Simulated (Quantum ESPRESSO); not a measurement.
# Calculated records

## O K ELNES/XANES of TiZnO3 (R3c) from DFT

It takes space group R3c (No. 161, trigonal). Conventional cell: a = 5.142 Å, b = 5.142 Å, c = 13.952 Å, α = 90.00°, β = 90.00°, γ = 120.00°. Nearest to Zn lie 6 O at 2.03 to 2.28 Å. Ti has 6 O at 1.87 to 2.16 Å nearest. Nearest to O lie 2 Ti at 1.87 to 2.16 Å and 2 Zn at 2.03 to 2.28 Å. Farther neighbours and most contacts between anions are not listed.

```
Zn Ti O
1.0
     2.57096    1.48434    4.65057
    -2.57096    1.48434    4.65057
     0.00000   -2.96868    4.65057
Zn Ti O
2 2 6
Direct
  0.72030 0.72030 0.72030
  0.22030 0.22030 0.22030
  0.99899 0.99899 0.99899
  0.49899 0.49899 0.49899
  0.27862 0.89393 0.63770
  0.63770 0.27862 0.89393
  0.89393 0.63770 0.27862
  0.39393 0.77862 0.13770
  0.13770 0.39393 0.77862
  0.77862 0.13770 0.39393
```

```yaml
method: X-ray absorption near-edge structure, plane-wave PAW LDA, one-electron final states by a Lanczos continued fraction (and 2 further levels or steps)
program: Quantum ESPRESSO 7.5
settings_of_one_run: absorber element O, edge K, core hole FCH, operator dipole, 6×6×6 k-mesh, broadening Lorentzian half width 0.4 eV, core width tabulated 0.1559 eV, cutoff 52 Ry, hole distance 5.142 Å
notes: The holes are only 5.1 Å apart, so the shape is probably not converged with cell size; no larger cell was run here. The structure is a computed Materials Project entry and may be a hypothetical form.
absorber_and_edge: O K, atom 5 of the ground-state input (counted from 1)
surroundings: 1 Ti at 1.87 Å, 1 Zn at 2.03 Å, 1 Ti at 2.16 Å and 1 Zn at 2.28 Å (4-fold, site symmetry 1)
highest_intensity_below_16_ev: 3.7 eV above the zero, height 1.77
photon_energy_of_the_zero_with_the_added_terms: 525.3 eV (raw 534.1 eV; LDA puts this hole about 4 eV below PBE, itself good to a few eV)
```

The O K edge of atom 5, with 1 Ti at 1.87 Å, 1 Zn at 2.03 Å, 1 Ti at 2.16 Å and 1 Zn at 2.28 Å (4-fold, site symmetry 1), has its highest intensity of the first 16 eV at 3.7 eV above the zero, near 529 eV in photon energy (LDA puts this hole about 4 eV below PBE, itself good to a few eV), 1.8 times the mean level of the first 20 eV (Lorentzian half width 0.4 eV). With each curve scaled to its own mean, the area from −2 to 6 eV with the hole is 7.3 against 7.6, and the centre of weight from −1 to 20 eV moves by -0.0 eV (first and strongest maxima below 20 eV: 0.7 eV (1.45), 3.9 eV (2.05), 9.0 eV (1.60) and 12.5 eV (1.61) without the hole, 0.3 eV (1.29), 3.7 eV (1.77), 8.7 eV (1.52) and 12.1 eV (1.64) with it), a small effect on these measures.

Measured cost of this study's runs, whether or not they are used above (LDA, TiZnO3, 10 atoms), on shared hosts:

| program | run | k-mesh | cutoff | core hole | hardware | runs | wall time |
| --- | --- | --- | --- | --- | --- | --- | --- |
| Quantum ESPRESSO's pw.x | SCF | 6×6×6 | 52 Ry | – | 4 MPI ranks of AMD EPYC 9R45 (Zen 5) | 1 | 2.1 min |
| Quantum ESPRESSO's xspectra.x | absorption spectrum | 5×5×5 | 52 Ry | – | 4 MPI ranks of AMD EPYC 9R45 (Zen 5) | 1 | 2.3 min |
| Quantum ESPRESSO's xspectra.x | a stored spectrum broadened anew | 5×5×5 | 52 Ry | – | 1 thread of AMD EPYC 9R45 (Zen 5) | 1 | 6.2 s |
| Quantum ESPRESSO's pw.x | SCF | 5×5×5 | 52 Ry | – | 4 MPI ranks of AMD EPYC 9R45 (Zen 5) | 1 | 39 s |
| Quantum ESPRESSO's ld1.x | pseudopotential | – | – | FCH | 1 thread of AMD EPYC 9R45 (Zen 5) | 1 | 0.79 s |
| Quantum ESPRESSO's pw.x | SCF | 5×5×5 | 52 Ry | FCH | 4 MPI ranks of AMD EPYC 9R45 (Zen 5) | 1 | 1.7 min |
| Quantum ESPRESSO's xspectra.x | absorption spectrum | 6×6×6 | 52 Ry | FCH | 4 MPI ranks of AMD EPYC 9R45 (Zen 5) | 1 | 3.3 min |
| Quantum ESPRESSO's xspectra.x | a stored spectrum broadened anew | 6×6×6 | 52 Ry | FCH | 1 thread of AMD EPYC 9R45 (Zen 5) | 2 | 8.9 to 9 s each |
| Quantum ESPRESSO's pw.x | SCF | 5×5×5 | 52 Ry | XCH | 4 MPI ranks of AMD EPYC 9R45 (Zen 5) | 1 | 76 s |
| Quantum ESPRESSO's xspectra.x | absorption spectrum | 6×6×6 | 52 Ry | XCH | 4 MPI ranks of AMD EPYC 9R45 (Zen 5) | 1 | 3.2 min |
| Quantum ESPRESSO's ld1.x | pseudopotential | – | – | HCH | 1 thread of AMD EPYC 9R45 (Zen 5) | 1 | 0.81 s |
| Quantum ESPRESSO's pw.x | SCF | 5×5×5 | 52 Ry | HCH | 4 MPI ranks of AMD EPYC 9R45 (Zen 5) | 1 | 84 s |
| Quantum ESPRESSO's xspectra.x | absorption spectrum | 6×6×6 | 52 Ry | HCH | 4 MPI ranks of AMD EPYC 9R45 (Zen 5) | 1 | 3.3 min |

Each time is that of one step. Some steps read the files of earlier runs, which need not all be listed here.

[Logs are printed without paths, hosts, clocks, repeated set-up lines and the standing remarks that a program may print on its own settings, such as how far it seeks lower states.]

[Hosts, paths, dates, database ids (printed as entryN), source tags and the programs' standing remarks are cut or masked in the printed files.]

[Lists of maxima count a maximum above −3 eV only where it reaches 4 % of the highest in the window and stands out from its surroundings by 2 % of it (1.5 % where it reaches 55 %); shoulders and weaker maxima are passed over, and of the rest the first, up to two pre-edge ones and the few strongest are named.]
